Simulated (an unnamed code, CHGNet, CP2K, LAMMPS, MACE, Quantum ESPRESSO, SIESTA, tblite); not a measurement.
**Running Na+ PF6- in dimethyl sulfoxide and ethylene carbonate at 300 K (96 atoms) with Quantum ESPRESSO**

Aim: run Na+ PF6- in dimethyl sulfoxide and ethylene carbonate at 300 K (96 atoms) in Quantum ESPRESSO and see how near its forces come to a plane-wave reference.

Method: the method is named at each step, in Quantum ESPRESSO 7.5.

### Step 1. The structure

The cell holds 96 atoms: 19 C, 5 S, 14 O, 42 H, 2 P, 12 F and 2 Na. Its edges and angles: a = 10.520 Å, b = 10.520 Å, c = 10.520 Å, α = 90.0°, β = 90.0°, γ = 90.0°. 5 dimethyl sulfoxide, 3 ethylene carbonate, 2 Na+, 2 PF6- placed at random, at 1.41 g/cm³; overlaps pushed apart, then 10 ps at 550 K with stiff harmonic cages for PF6 and BF4 with UFF radii; Joung-Cheatham ions (J. Phys. Chem. B 112, 9020 (2008)); MMFF94 bonds, angles, torsions, charges and radii (Halgren, J. Comput. Chem. 17, 490 (1996)) in harmonic and 12-6 forms; charges of ions scaled by 0.8. Snapshot after 30 ps at 300 K and fixed volume.

The yardstick, on the same geometry:

* method: Kohn-Sham DFT, PBE, PAW, plane waves (unnamed code); cutoff 420 eV, Γ point, fermi-dirac smearing of 0.05 eV; PAW set soft_2
* r.m.s. force component: 1.014 eV/Å
* longest force: 5.086 eV/Å
* pressure: 3.295 GPa
* gap (highest filled to lowest empty level): 4.07 eV
* SCF cycles: 10
* time: 11 s on 4 threads of Arm Neoverse V2, shared host
* CPU time: 39 s

### Step 2. PBE, sssp-1.3.0-efficiency, 60/480 Ry

Method: Kohn-Sham DFT, PBE, SSSP efficiency 1.3.0 pseudopotentials, plane waves.

pw.in

```
&control
  calculation = 'scf'
  pseudo_dir = './pseudo'
  outdir = './tmp'
  disk_io = 'none'
  tprnfor = .true.
  tstress = .true.
/
&system
  ibrav = 0
  nat = 96
  ntyp = 7
  ecutwfc = 60
  ecutrho = 480
  nosym = .true.
  occupations = 'smearing'
  smearing = 'fd'
  degauss = 0.003675
/
&electrons
  conv_thr = 4.8e-07
  electron_maxstep = 100
  mixing_beta = 0.4
  mixing_mode = 'plain'
  diagonalization = 'david'
/
ATOMIC_SPECIES
C 12.011 C.upf
S 32.060 S.upf
O 15.999 O.upf
H 1.008 H.upf
P 30.974 P.upf
F 18.998 F.upf
Na 22.990 Na.upf
CELL_PARAMETERS angstrom
10.52015 0.00000 0.00000
0.00000 10.52015 0.00000
0.00000 0.00000 10.52015
ATOMIC_POSITIONS crystal
C 0.69628 0.12049 0.44043
S 0.69819 0.10108 0.27442
C 0.72016 0.92598 0.29003
O 0.56883 0.12656 0.21494
H 0.63307 0.20178 0.47494
H 0.66107 0.02795 0.48058
H 0.79501 0.12840 0.48072
H 0.81044 0.90070 0.33386
H 0.75431 0.88425 0.19940
H 0.64336 0.87424 0.33758
C 0.36940 0.22763 0.54975
S 0.27961 0.35596 0.62988
C 0.16987 0.24964 0.71371
O 0.35876 0.43092 0.72417
H 0.36509 0.24205 0.44336
H 0.46533 0.23191 0.57965
H 0.31760 0.13478 0.55984
H 0.12547 0.29726 0.79507
H 0.21150 0.16144 0.75195
H 0.09489 0.23504 0.64330
C 0.31183 0.26158 0.14613
S 0.20185 0.39766 0.11662
C 0.20044 0.44622 0.28652
O 0.26959 0.49762 0.04005
H 0.26329 0.20054 0.21617
H 0.32990 0.21875 0.05411
H 0.39388 0.28896 0.18959
H 0.13981 0.38552 0.34168
H 0.15924 0.54280 0.27945
H 0.29843 0.45413 0.32189
C 0.08238 0.72684 0.93277
S 0.95779 0.77456 0.04433
C 0.99687 0.94797 0.03432
O 0.82926 0.74656 0.99720
H 0.17177 0.76368 0.96301
H 0.08652 0.62429 0.93382
H 0.06027 0.75521 0.83534
H 0.91120 0.00320 0.07821
H 0.00797 0.98052 0.93829
H 0.09287 0.94516 0.09034
C 0.39286 0.95436 0.05761
S 0.49775 0.82900 0.10256
C 0.38791 0.76753 0.22659
O 0.49846 0.73886 0.99284
H 0.34192 0.99972 0.13713
H 0.44480 0.02626 0.99981
H 0.31625 0.92252 0.00185
H 0.34135 0.84229 0.27246
H 0.43922 0.71498 0.29793
H 0.32471 0.71236 0.17567
O 0.10042 0.10291 0.35463
C 0.07372 0.01088 0.41751
O 0.00364 0.00856 0.52428
C 0.02699 0.88710 0.57298
C 0.06554 0.80846 0.46052
O 0.11190 0.89368 0.37829
[... 36 atom lines left out ...]
F 0.54598 0.82449 0.57691
F 0.40481 0.67896 0.52602
Na 0.38092 0.56940 0.87552
Na 0.70960 0.73817 0.82466
K_POINTS gamma
```

Launch:

```console
$ OMP_NUM_THREADS=1 mpirun -np 4 pw.x -in pw.in > output.txt
```

What it wrote:

```text
Program PWSCF
     gamma-point specific algorithms are used
     one sub-group per band group will be used
     scalapack distributed-memory algorithm (size of sub-group:  2*  2 procs)
     Parallelization info
     sticks:   dense  smooth     PW     G-vecs:    dense   smooth      PW
     Min        3773    1882    470               348743   123260   15386
     Max        3776    1884    472               348746   123266   15396
     Sum       15097    7533   1885              1394979   493047   61565
     bravais-lattice index     =            0
     lattice parameter (alat)  =      19.8802  a.u.
     unit-cell volume          =    7857.1021 (a.u.)^3
     number of atoms/cell      =           96
     number of atomic types    =            7
     number of electrons       =       344.00
     number of Kohn-Sham states=          206
     kinetic-energy cutoff     =      60.0000  Ry
     charge density cutoff     =     480.0000  Ry
     scf convergence threshold =      4.8E-07
     mixing beta               =       0.4000
     number of iterations used =            8  plain     mixing
     Exchange-correlation=  SLA  PW   PBX  PBC
                           (   1   4   3   4   0   0   0)
     crystal axes: (cart. coord. in units of alat)
               a(1) = (   1.000000   0.000000   0.000000 )
               a(2) = (   0.000000   1.000000   0.000000 )
               a(3) = (   0.000000   0.000000   1.000000 )
     reciprocal axes: (cart. coord. in units 2 pi/alat)
               b(1) = (  1.000000  0.000000  0.000000 )
               b(2) = (  0.000000  1.000000  0.000000 )
               b(3) = (  0.000000  0.000000  1.000000 )
     PseudoPot. # 1 for C :
     Pseudo is Projector augmented-wave + core cor, Zval =  4.0
     PseudoPot. # 2 for S :
     Pseudo is Ultrasoft + core correction, Zval =  6.0
     PseudoPot. # 3 for O :
     Pseudo is Projector augmented-wave + core cor, Zval =  6.0
     PseudoPot. # 4 for H :
     Pseudo is Ultrasoft, Zval =  1.0
     PseudoPot. # 5 for P :
     Pseudo is Ultrasoft + core correction, Zval =  5.0
     PseudoPot. # 6 for F :
     Pseudo is Ultrasoft, Zval =  7.0
     PseudoPot. # 7 for Na:
     Pseudo is Ultrasoft, Zval =  9.0
     atomic species   valence    mass     pseudopotential
     C                 4.00    12.01100     C ( 1.00)
     S                 6.00    32.06000     S ( 1.00)
     O                 6.00    15.99900     O ( 1.00)
     H                 1.00     1.00800     H ( 1.00)
     P                 5.00    30.97400     P ( 1.00)
     F                 7.00    18.99800     F ( 1.00)
     Na                9.00    22.99000     Na( 1.00)
     No symmetry found
   Cartesian axes
     number of k points=     1  Fermi-Dirac smearing, width (Ry)=  0.0037
                       cart. coord. in units 2pi/alat
        k(    1) = (   0.0000000   0.0000000   0.0000000), wk =   2.0000000
     Dense  grid:   697490 G-vectors     FFT dimensions: ( 144, 144, 144)
     Smooth grid:   246524 G-vectors     FFT dimensions: ( 100, 100, 100)
     Check: negative core charge=   -0.000001
     Initial potential from superposition of free atoms
     starting charge     343.9857, renormalised to     344.0000
     Starting wfcs are  260 randomized atomic wfcs
     Self-consistent Calculation
     iteration #  1     ecut=    60.00 Ry     beta= 0.40
     total energy              =   -1904.45947070 Ry
     estimated scf accuracy    <      12.17017815 Ry
     iteration #  2     ecut=    60.00 Ry     beta= 0.40
     total energy              =   -1906.54498816 Ry
     estimated scf accuracy    <       1.27317647 Ry
     iteration #  3     ecut=    60.00 Ry     beta= 0.40
     total energy              =   -1906.61673438 Ry
     estimated scf accuracy    <       0.34505447 Ry
     iteration #  4     ecut=    60.00 Ry     beta= 0.40
     total energy              =   -1906.62396797 Ry
     estimated scf accuracy    <       0.07778293 Ry
     iteration #  5     ecut=    60.00 Ry     beta= 0.40
     total energy              =   -1906.63052547 Ry
     estimated scf accuracy    <       0.00427899 Ry
     iteration #  6     ecut=    60.00 Ry     beta= 0.40
     total energy              =   -1906.63121312 Ry
     estimated scf accuracy    <       0.00062433 Ry
     iteration #  7     ecut=    60.00 Ry     beta= 0.40
     total energy              =   -1906.63132964 Ry
     estimated scf accuracy    <       0.00010744 Ry
     iteration #  8     ecut=    60.00 Ry     beta= 0.40
     total energy              =   -1906.63134984 Ry
     estimated scf accuracy    <       0.00001243 Ry
     iteration #  9     ecut=    60.00 Ry     beta= 0.40
     total energy              =   -1906.63135350 Ry
     estimated scf accuracy    <       0.00000229 Ry
     iteration # 10     ecut=    60.00 Ry     beta= 0.40
     End of self-consistent calculation
          k = 0.0000 0.0000 0.0000 ( 30783 PWs)   bands (ev):
   -49.8174 -48.9310 -25.9766 -25.7880 -24.5367 -24.3164 -24.0311 -23.9439
   -23.8323 -23.7649 -23.7472 -23.6941 -23.5053 -22.8632 -22.7883 -22.7050
   -22.6936 -21.8777 -21.7599 -21.7518 -21.5495 -21.4051 -21.1379 -21.0832
   -20.9257 -20.9066 -20.8943 -20.7495 -20.7491 -20.4889 -20.0365 -20.0157
   -19.7450 -19.7149 -14.2814 -14.2179 -14.1499 -14.0531 -14.0149 -13.9562
   -13.7810 -13.6939 -12.1141 -12.0956 -12.0329 -11.9637 -11.9530 -11.5225
   -11.4851 -11.3133 -10.3408 -10.2494 -10.0808  -9.9301  -9.7189  -9.5581
    -9.4947  -9.4459  -9.3730  -9.3193  -8.4089  -8.2260  -7.9784  -7.8110
    -7.5984  -7.5553  -7.5182  -7.4645  -7.4019  -7.3534  -7.3388  -7.2820
    -6.8858  -6.7804  -6.6200  -6.2943  -6.1603  -6.1065  -5.9757  -5.8865
    -5.8683  -5.8295  -5.8116  -5.7870  -5.7187  -5.6998  -5.6537  -5.6364
    -5.6014  -5.5590  -5.5193  -5.4962  -5.4857  -5.4676  -5.4512  -5.3936
[...]
-1.5533  -1.5347  -1.3214  -1.2782  -1.2404  -1.1673  -0.9081  -0.3607
    -0.1874  -0.0508   0.0405   0.1432   4.2095   4.5666   4.6897   4.7132
     4.8023   4.8926   4.9663   5.0120   5.0981   5.1898   5.2892   5.3873
     5.4265   5.4999   5.5594   5.7187   5.8684   5.8919   5.9498   6.0434
     6.1180   6.2184   6.2755   6.4394   6.4781   6.5339   6.7123   6.7589
     6.8042   6.9026   7.0872   7.1545   7.2574   7.3400
     the Fermi energy is     2.3877 ev
!    total energy              =   -1906.63135482 Ry
     estimated scf accuracy    <       0.00000030 Ry
     smearing contrib. (-TS)   =       0.00000000 Ry
     internal energy E=F+TS    =   -1906.63135482 Ry
     The total energy is F=E-TS. E is the sum of the following terms:
     one-electron contribution =   -1794.87341215 Ry
     hartree contribution      =    1023.78206762 Ry
     xc contribution           =    -416.00689063 Ry
     ewald contribution        =    -469.15780025 Ry
     one-center paw contrib.   =    -250.37531941 Ry
     convergence has been achieved in  10 iterations
     Forces acting on atoms (cartesian axes, Ry/au):
     atom    1 type  1   force =    -0.02892704   -0.00850077    0.09844975
     atom    2 type  2   force =     0.01720940   -0.03394228   -0.05108038
     atom    3 type  1   force =     0.05077607   -0.00961527   -0.04287033
     atom    4 type  3   force =     0.01441674   -0.00596683    0.02590990
     atom    5 type  4   force =     0.03858112   -0.03502067   -0.02696258
     atom    6 type  4   force =    -0.00666374    0.03653200   -0.00018773
     atom    7 type  4   force =    -0.02471558    0.01268766   -0.02509654
     atom    8 type  4   force =     0.01109204    0.02689995    0.05109721
     atom    9 type  4   force =    -0.05214038    0.01048951   -0.01347730
     atom   10 type  4   force =    -0.00527825    0.00903644   -0.00648683
     atom   11 type  1   force =    -0.07124271   -0.01827127   -0.06096056
     atom   12 type  2   force =    -0.02976211    0.01392539   -0.00183193
[...]
atom   92 type  6   force =     0.02996626   -0.02310869   -0.00041841
     atom   93 type  6   force =     0.04077723    0.02350284   -0.00178928
     atom   94 type  6   force =     0.00243464   -0.07658817   -0.01537478
     atom   95 type  7   force =     0.00932654    0.00535895    0.01401084
     atom   96 type  7   force =    -0.01944627   -0.03223950   -0.00437527
     Total force =     0.680976     Total SCF correction =     0.001185
     Computing stress (Cartesian axis) and pressure
          total   stress  (Ry/bohr**3)                   (kbar)     P=       35.72
   0.00021152   0.00005457   0.00005782           31.12        8.03        8.51
   0.00005457   0.00023176   0.00001920            8.03       34.09        2.82
   0.00005782   0.00001920   0.00028512            8.51        2.82       41.94
     Message from routine punch:
     Nothing written, as per user request (disk_io='none')
```

Banners, paths, timers and routine set-up lines are dropped from the logs unmarked, and long logs keep their key lines alone; longer cuts are marked.

Numbers from this run, and their distance from the reference:

```
r.m.s. force component                           : 1.032 eV/Å
r.m.s. difference of force components            : 60.64 meV/Å
longest difference of force vectors              : 318.1 meV/Å
force difference over r.m.s. force               : 5.98 %
slope of forces against the reference's          : 1.016
correlation of force components                  : 0.9984
gap (highest filled to lowest empty level) : 4.066 eV
gap difference                                   : -0.0034 eV
pressure                                         : 3.572 GPa
pressure difference                              : 0.277 GPa
```

Length of the force difference by element (eV/Å):

```
element  atoms   mean   most
      C     19  0.029  0.091
      F     12   0.27   0.32
      H     42  0.011  0.015
     Na      2  0.037  0.049
      O     14  0.069   0.15
      P      2  0.093   0.10
      S      5  0.045  0.055
```

Levels nearest the highest filled one (eV from it): -1.70, -1.68, -1.46, -1.42, -1.38, -1.31, -1.05, -0.50, -0.33, -0.19, -0.10, 0.00, 4.07, 4.42, 4.55, 4.57, 4.66, 4.75, 4.82, 4.87, 4.95, 5.05, 5.15, 5.24.

Local excerpt of 9 atoms (numbers count through the whole input) about F89, picked at random; x, y, z are measured from there.

```
atom      x      y      z  distance (Å)  bonds     Fx     Fy  Fz (eV/Å)
 F89   0.00   0.00   0.00          0.00      1  -0.83   1.74      -0.57
 P88   1.00  -1.00   0.75          1.60      6  -0.43   0.43      -1.30
 F94   0.81  -1.94  -0.54          2.17      1   0.06  -1.97      -0.40
 F90  -0.30  -1.67   1.47          2.24      2  -0.71  -0.47       0.73
 F91   1.17   0.07   1.92          2.25      1   0.16   0.76       1.14
 F93   2.30  -0.41   0.00          2.33      1   1.05   0.60      -0.05
 H57  -2.62   0.24   0.80          2.75      1   2.71   0.23       2.97
 H59  -2.11  -1.50  -1.03          2.79      1  -0.50   1.42      -0.10
 H17  -0.11   2.85  -0.18          2.86      1   0.84   0.58       0.46
```

Forces lie 6.0 % from the reference's.

The difference per atom is largest on F (0.27 eV/Å on average, against 0.093 on P).

### Step 3. Another try, on a changed input

Changes to pw.in since step 2:

```diff
@@ -12,4 +12,4 @@
   ntyp = 7
-  ecutwfc = 60
-  ecutrho = 480
+  ecutwfc = 8
+  ecutrho = 32
   nosym = .true.
@@ -21,3 +21,3 @@
   conv_thr = 4.8e-07
-  electron_maxstep = 100
+  electron_maxstep = 50
   mixing_beta = 0.4
```

What it wrote:

```text
[banner, memory and clock lines left out]
Program PWSCF
     gamma-point specific algorithms are used
     one sub-group per band group will be used
     bravais-lattice index     =            0
     lattice parameter (alat)  =      19.8802  a.u.
     unit-cell volume          =    7857.1021 (a.u.)^3
     number of atoms/cell      =           96
     number of atomic types    =            7
     number of electrons       =       344.00
[... lines left out ...]
     scf convergence threshold =      4.8E-07
[... lines left out ...]
     number of k points=     1  Fermi-Dirac smearing, width (Ry)=  0.0037
[... lines left out ...]
     total energy              =   -1691.42283474 Ry
[... lines left out ...]
     total energy              =   -1681.65128345 Ry
[... lines left out ...]
     total energy              =   -1713.64838165 Ry
[... lines left out ...]
     total energy              =   -1715.91289079 Ry
[... lines left out ...]
     total energy              =   -1715.91290566 Ry
[... lines left out ...]
   -32.8842 -31.5294 -31.2978 -31.2566 -31.0699 -30.9363 -30.5998 -30.4658
[...]
5.8299   5.8918   5.9322   6.1765   6.1874   6.3024   6.4093   6.5059
     6.5473   6.5695   6.6909   6.8390   6.9678   7.0219   7.1437   7.2533
     7.3558   7.3651   7.4228   7.5322   7.5822   7.6905
     the Fermi energy is     2.5324 ev
!    total energy              =   -1715.91290616 Ry
     estimated scf accuracy    <       0.00000022 Ry
     smearing contrib. (-TS)   =      -0.00000001 Ry
     internal energy E=F+TS    =   -1715.91290616 Ry
     The total energy is F=E-TS. E is the sum of the following terms:
     one-electron contribution =   -1398.43245671 Ry
     hartree contribution      =     768.65487042 Ry
     xc contribution           =    -367.51921824 Ry
     ewald contribution        =    -469.15780435 Ry
     one-center paw contrib.   =    -249.45829728 Ry
     convergence has been achieved in  13 iterations
     negative rho (up, down):  1.393E-02 0.000E+00
     Forces acting on atoms (cartesian axes, Ry/au):
     atom    1 type  1   force =     0.01444387    0.04194759    0.13532523
     atom    2 type  2   force =     0.27414431   -0.01867417   -0.08376102
     atom    3 type  1   force =     0.01583834   -0.03638671   -0.03330527
[...]
atom   95 type  7   force =     0.01020482    0.01045147    0.00838548
     atom   96 type  7   force =    -0.05667595   -0.02805335    0.01296279
     Total force =     2.958138     Total SCF correction =     0.001160
     Computing stress (Cartesian axis) and pressure
     negative rho (up, down):  1.393E-02 0.000E+00
          total   stress  (Ry/bohr**3)                   (kbar)     P=    -3446.18
  -0.02360298  -0.00012100   0.00045215        -3472.12      -17.80       66.51
  -0.00012100  -0.02335330   0.00016301          -17.80    -3435.39       23.98
   0.00045215   0.00016301  -0.02332361           66.51       23.98    -3431.02
     Message from routine punch:
     Nothing written, as per user request (disk_io='none')
```

The run converged all the same. The fault in the input: a cutoff far too low (cutoff 8 Ry).

Against the reference:

- r.m.s. difference of force components: 4233 meV/Å
- longest difference of force vectors: 26070 meV/Å
- force difference over r.m.s. force: 417.5 %
- slope of forces against the reference's: 1.554
- correlation of force components: 0.3515
- energy less the same-level run's: 27030 meV/atom
- r.m.s. force difference from the same-level run: 4209 meV/Å

### Step 4. Outcome

```
force difference from the reference : QE PBE, sssp-1.3.0-efficiency, 60/480 Ry, 6.0 %
```

**Reading.** PBE on plane waves or a grid with other potentials, cutoffs or grids differs from the reference by 6.0 % (QE PBE, sssp-1.3.0-efficiency, 60/480 Ry) of the r.m.s. force; this holds the reference's own error, so differences of a few per cent don't tell which side is nearer the exact PBE result (QE's 60 Ry are 816 eV, against the reference's 420 eV). PBE gaps agree with the reference's 4.07 eV within 0.004 eV. The network of contacts between molecules at the start is that of the classical potential that made the cell, and needn't be the one that DFT or experiment would give. The reference's PBE has no dispersion term, which matters for the binding between molecules or layers. The density was typed from a rule of thumb and may lie off the real one at this temperature. The electronic-structure runs sample only Γ, in a cell whose shortest periodic width is 11 Å.

[Also dropped from logs without a mark: logging warnings of Python, and SIESTA's first energy breakdown and zero terms.]

[Logs are printed without paths, hosts, clocks, repeated set-up lines and the standing remarks that a program may print on its own settings, such as how far it seeks lower states.]

[Hosts, paths, dates, database ids (printed as entryN), source tags and the programs' standing remarks are cut or masked in the printed files.]

[The MMFF94 radii named for the starting cell were scaled by 0.96; in molecules described by MMFF94, hydrogen bound to N, O or S took a small fixed 12-6 site in their place.]
